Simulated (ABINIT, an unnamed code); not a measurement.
**BaO (Fm-3m): G0W0 with ABINIT, start to end**

How does a plane-wave GW calculation on BaO (Fm-3m) run from the first input to the gap?

Calculated with ABINIT 10.8.3; PBE and many-body steps on it, plane waves.

The database entry behind the starting cell differs from later determinations by our own check (about 0.7 % short), so it need not match the best structure at ambient conditions.

## Step 1: Starting point

The structure is cubic, space group Fm-3m (No. 225). The conventional cell has a = 5.500 Å, b = 5.500 Å, c = 5.500 Å, α = 90.00°, β = 90.00°, γ = 90.00°. Nearest to Ba lie 6 O at 2.75 Å. Nearest to O lie 6 Ba at 2.75 Å. Farther neighbours and most contacts between anions are not listed.

The cell and positions come from the Crystallography Open Database and are kept as given unless a step says otherwise. Spin-orbit coupling is left out unless a step names it.

## Step 2: Ground state

This step: ABINIT 10.8.3; DFT, PBE, plane waves, norm-conserving pseudopotentials.

The ground-state density comes first.

Contents of run.abi:

```
acell 3*1.0 Angstrom
rprim 
  -0.000000000000 2.750000000000 2.750000000000
  2.750000000000 -0.000000000000 2.750000000000
  2.750000000000 2.750000000000 -0.000000000000
ntypat 2
znucl 56 8
natom 2
typat 1 2
xred 
  0.000000000000 0.000000000000 0.000000000000
  0.500000000000 0.500000000000 0.500000000000
pp_dirpath "pseudos"
pseudos "Ba.upf, O.upf"
ecut 36
ngkpt 6 6 6
nshiftk 1
shiftk 0 0 0
kptopt 1
chksymbreak 0
nband 13
occopt 1
tolvrs 1e-10
nstep 60
prtwf 0
optforces 0
optstress 0
indata_prefix "in"
outdata_prefix "out"
tmpdata_prefix "tmp"
```

The run is started by

```console
$ OMP_NUM_THREADS=1 mpirun -n 8 abinit run.abi > log
```

Numbers of over 12 decimals in the logs are rounded to 6 here.

The log of the run:

```text
.Version 10.8.3 of ABINIT. v10.8.2 released Aug 2026.

 Symmetries : space group Fm -3 m (#225); Bravais cF (face-center cubic)
================================================================================
 Values of the parameters that define the memory need of the present run
     intxc =       0    ionmov =       0      iscf =       7    lmnmax =       6
     lnmax =       6     mgfft =      40  mpssoang =       3    mqgrid =    3001
     natom =       2  nloc_mem =       1    nspden =       1   nspinor =       1
    nsppol =       1      nsym =      48    n1xccc =    2501    ntypat =       2
    occopt =       1   xclevel =       2
-    mband =          13        mffmem =           1         mkmem =           2
       mpw =        2909          nfft =       64000          nkpt =          16
================================================================================
  Rough estimation (10% accuracy) of disk space for files :
================================================================================

--------------------------------------------------------------------------------
------------- Echo of variables that govern the present computation ------------
--------------------------------------------------------------------------------
 -outvars: echo values of preprocessed input variables --------
            acell      1.8897261259E+00  1.8897261259E+00  1.8897261259E+00 Bohr

      chksymbreak           0
             ecut      3.60000000E+01 Hartree
-          fftalg         312

              ixc     -101130
              kpt      0.00000000E+00  0.00000000E+00  0.00000000E+00
                       1.66666667E-01  0.00000000E+00  0.00000000E+00
                       3.33333333E-01  0.00000000E+00  0.00000000E+00
                       5.00000000E-01  0.00000000E+00  0.00000000E+00
                       1.66666667E-01  1.66666667E-01  0.00000000E+00
                       3.33333333E-01  1.66666667E-01  0.00000000E+00
                       5.00000000E-01  1.66666667E-01  0.00000000E+00
                      -3.33333333E-01  1.66666667E-01  0.00000000E+00
                      -1.66666667E-01  1.66666667E-01  0.00000000E+00
   [... 5 further rows ...]
                      -3.33333333E-01  3.33333333E-01  1.66666667E-01
                      -3.33333333E-01  5.00000000E-01  1.66666667E-01
         kptrlatt        6    0    0      0    6    0      0    0    6
          kptrlen      4.40958592E+01
P           mkmem           2
            natom           2
            nband          13
            ngfft          40      40      40
             nkpt          16
            nstep          60
             nsym          48
           ntypat           2
              occ      2.000000  2.000000  2.000000  2.000000  2.000000  2.000000
                       2.000000  2.000000  0.000000  0.000000  0.000000  0.000000
                       0.000000
        optforces           0
        optstress           0
            prtwf           0
            rprim     -0.0000000000E+00  2.7500000000E+00  2.7500000000E+00
[...]
spgroup         225

           tolvrs      1.00000000E-10

             xred      0.0000000000E+00  0.0000000000E+00  0.0000000000E+00
[...]
znucl       56.00000    8.00000

================================================================================

 chkinp: Checking input parameters for consistency.

================================================================================
== DATASET  1 ==================================================================
-   mpi_nproc: 8, omp_nthreads: 1 (-1 if OMP is not activated)

--- !DatasetInfo
iteration_state: {dtset: 1, }
dimensions: {natom: 2, nkpt: 16, mband: 13, nsppol: 1, nspinor: 1, nspden: 1, mpw: 2909, }
cutoff_energies: {ecut:  36.0, pawecutdg:  -1.0, }
electrons: {nelect:   1.60000000E+01, charge:   0.00000000E+00, occopt:   1.00000000E+00, tsmear:   1.00000000E-02, }

 Real(R)+Recip(G) space primitive vectors, cartesian coordinates (Bohr,Bohr^-1):
 R(1)=  0.0000000  5.1967468  5.1967468  G(1)= -0.0962140  0.0962140  0.0962140
 R(2)=  5.1967468  0.0000000  5.1967468  G(2)=  0.0962140 -0.0962140  0.0962140
 R(3)=  5.1967468  5.1967468  0.0000000  G(3)=  0.0962140  0.0962140 -0.0962140
 Unit cell volume ucvol=  2.8068854E+02 bohr^3
 Angles (23,13,12)=  6.00000000E+01  6.00000000E+01  6.00000000E+01 degrees

 getcut: wavevector=  0.0000  0.0000  0.0000  ngfft=  40  40  40
         ecut(hartree)=     36.000   => boxcut(ratio)=   2.01510

--- Pseudopotential description ------------------------------------------------
- Ba Generated using ONCVPSP code by D. R. Hamann
- 56.00000  10.00000  171031                  znucl, zion, pspdat
12 -101130 2 -1 1958                          pspcod,pspxc,lmax,lloc,mmax
     nproj     2     2     2
  pspatm : epsatm=   26.75150155
         --- l  ekb(1:nproj) -->
[...]
pspatm: atomic psp has been read  and splines computed

- O Generated using ONCVPSP code by D. R. Hamann
-  8.00000   6.00000  171031                  znucl, zion, pspdat
12 -101130 2 -1 936                           pspcod,pspxc,lmax,lloc,mmax
     nproj     2     2     1
  pspatm : epsatm=    6.19545534
         --- l  ekb(1:nproj) -->
[...]
1   -4.717130   -1.149271
             2   -1.331955
 pspatm: atomic psp has been read  and splines computed

   5.27151310E+02                                ecore*ucvol(ha*bohr**3)
--------------------------------------------------------------------------------

_setup2: Arith. and geom. avg. npw (full set) are    2900.005    2899.988

================================================================================

--- !BeginCycle
iteration_state: {dtset: 1, }
solver: {iscf: 7, nstep: 60, nline: 4, wfoptalg: 0, }
tolerances: {tolvrs: 1.00E-10, }

     iter   Etot(hartree)      deltaE(h)  residm     vres2
 ETOT  1  -44.487577563785    -4.449E+01 7.213E-02 1.120E+03
 ETOT  2  -43.827900146011     6.597E-01 8.199E-03 3.519E+03
 ETOT  3  -44.693529551124    -8.656E-01 1.641E-02 1.480E+02
 ETOT  4  -44.728705945606    -3.518E-02 5.119E-03 2.986E+00
 ETOT  5  -44.727461986623     1.244E-03 8.889E-04 6.907E+00
 ETOT  6  -44.729011681466    -1.550E-03 1.683E-03 4.137E-01
 ETOT  7  -44.729060984945    -4.930E-05 1.904E-04 1.923E-01
 ETOT  8  -44.729101488383    -4.050E-05 1.233E-04 5.509E-03
 ETOT  9  -44.729102666763    -1.178E-06 4.333E-05 2.844E-05
 ETOT 10  -44.729102668945    -2.182E-09 2.038E-05 9.078E-07
 ETOT 11  -44.729102669157    -2.116E-10 7.665E-06 1.389E-08
 ETOT 12  -44.729102669159    -2.075E-12 6.107E-06 5.020E-12

 At SCF step   12       vres2   =  5.02E-12 < tolvrs=  1.00E-10 =>converged.

--- !ResultsGS
iteration_state: {dtset: 1, }
comment   : Summary of ground state results
lattice_vectors:
- [ -0.0000000,   5.1967468,   5.1967468, ]
- [  5.1967468,  -0.0000000,   5.1967468, ]
- [  5.1967468,   5.1967468,  -0.0000000, ]
lattice_lengths: [   7.34931,    7.34931,    7.34931, ]
lattice_angles: [ 60.000,  60.000,  60.000, ] # degrees, (23, 13, 12)
lattice_volume:   2.8068854E+02
convergence: {deltae: -2.075E-12, res2:  5.020E-12, residm:  6.107E-06, diffor:  0.000E+00, }
etotal    :  -4.47291027E+01
entropy   :   0.00000000E+00
fermie    :   2.12211073E-01
cartesian_stress_tensor: null
pressure_GPa: null
xred      :
- [  0.0000E+00,   0.0000E+00,   0.0000E+00, Ba]
- [  5.0000E-01,   5.0000E-01,   5.0000E-01,  O]
cartesian_forces: null
force_length_stats: {min: null, max: null, mean: null, }

 Integrated electronic density in atomic spheres:
 ------------------------------------------------
 Atom  Sphere_radius  Integrated_density
    1        2.00000          5.29928117
    2        2.00000          6.08011629
================================================================================

 ----iterations are completed or convergence reached----

 Mean square residual over all n,k,spin=   47.100E-09; max=  61.067E-07
 reduced coordinates (array xred) for    2 atoms
       0.000000000000      0.000000000000      0.000000000000
       0.500000000000      0.500000000000      0.500000000000
 rms dE/dt=  0.0000E+00; max dE/dt=  0.0000E+00; dE/dt below (all hartree)
    1       0.000000000000      0.000000000000      0.000000000000
    2       0.000000000000      0.000000000000      0.000000000000

 cartesian coordinates (angstrom) at end:
    1      0.000000     0.000000     0.000000
    2      2.750000     2.750000     2.750000
 length scales=  1.889726125908  1.889726125908  1.889726125908 bohr
              =  1.000000000000  1.000000000000  1.000000000000 angstroms
 prteigrs : about to open file out_EIG
 Fermi (or HOMO) energy (hartree) =   0.21221   Average Vxc (hartree)=  -0.36572
 Eigenvalues (hartree) for nkpt=  16  k points:
 kpt#   1, nband= 13, wtk=  0.00463, kpt=  0.0000  0.0000  0.0000 (reduced coord)
  -0.73980   -0.34032   -0.16861   -0.16861   -0.16861    0.19608    0.19608    0.19608
   0.34664    0.38498    0.38498    0.38498    0.47026
 prteigrs : prtvol=0 or 1, do not print more k-points.

--- !EnergyTerms
iteration_state     : {dtset: 1, }
comment             : Components of total free energy in Hartree
kinetic             :  1.75934969348282E+01
hartree             :  7.14993714709750E+00
xc                  : -1.09334122506975E+01
Ewald energy        : -3.62875665574323E+01
psp_core            :  1.87806496535707E+00
local_psp           : -2.50878978389847E+01
non_local_psp       :  9.58274930672653E-01
total_energy        : -4.47291026691590E+01
total_energy_eV     : -1.21714088916662E+03
band_energy         : -2.22540400490925E+00

== END DATASET(S) ==============================================================
================================================================================

 -outvars: echo values of variables after computation  --------
           etotal     -4.4729102669E+01
            nband          13
             nkpt          16
          spgroup         225
 [... the other variables as echoed above ...]

 Calculation completed.
```

Run time: 13 s. Hardware: 8 MPI ranks of Intel Xeon Platinum 8259CL at 2.50GHz (Skylake/Cascade Lake), shared host; peak memory 0.61 GiB.

Numbers from this step:

```yaml
total_energy: -1217.1409 eV
gap: 1.939 eV
k_of_the_valence_top: 0.5, 0.5, 0
k_of_the_conduction_bottom: 0.5, 0.5, 0
least_direct_gap: 1.939 eV
```

The gap is direct, at (0.500, 0.500, 0.000).

(Part 1 of 3 ends here.)

[Paths, hosts, dates, memory and timing lines, banners, echoed tables and standing remarks are left out of the program output.]

[Logs are printed without paths, hosts, clocks, repeated set-up lines and the standing remarks that a program may print on its own settings, such as how far it seeks lower states.]

[Runs of the session that timed out or met a known fault of the program may be left out.]

[Hosts, paths, dates, database ids (printed as entryN), source tags and the programs' standing remarks are cut or masked in the printed files.]

[G0W0 gaps are taken among the corrected bands and points alone; a level outside them can change the order at an edge.]

[Where the unnamed code stands beside ABINIT at settings called matched, ABINIT's density can come from a denser mesh and the files from another edition; pairs whose starting gaps differed by over 0.03 eV were left out, so agreement reads better than it is.]
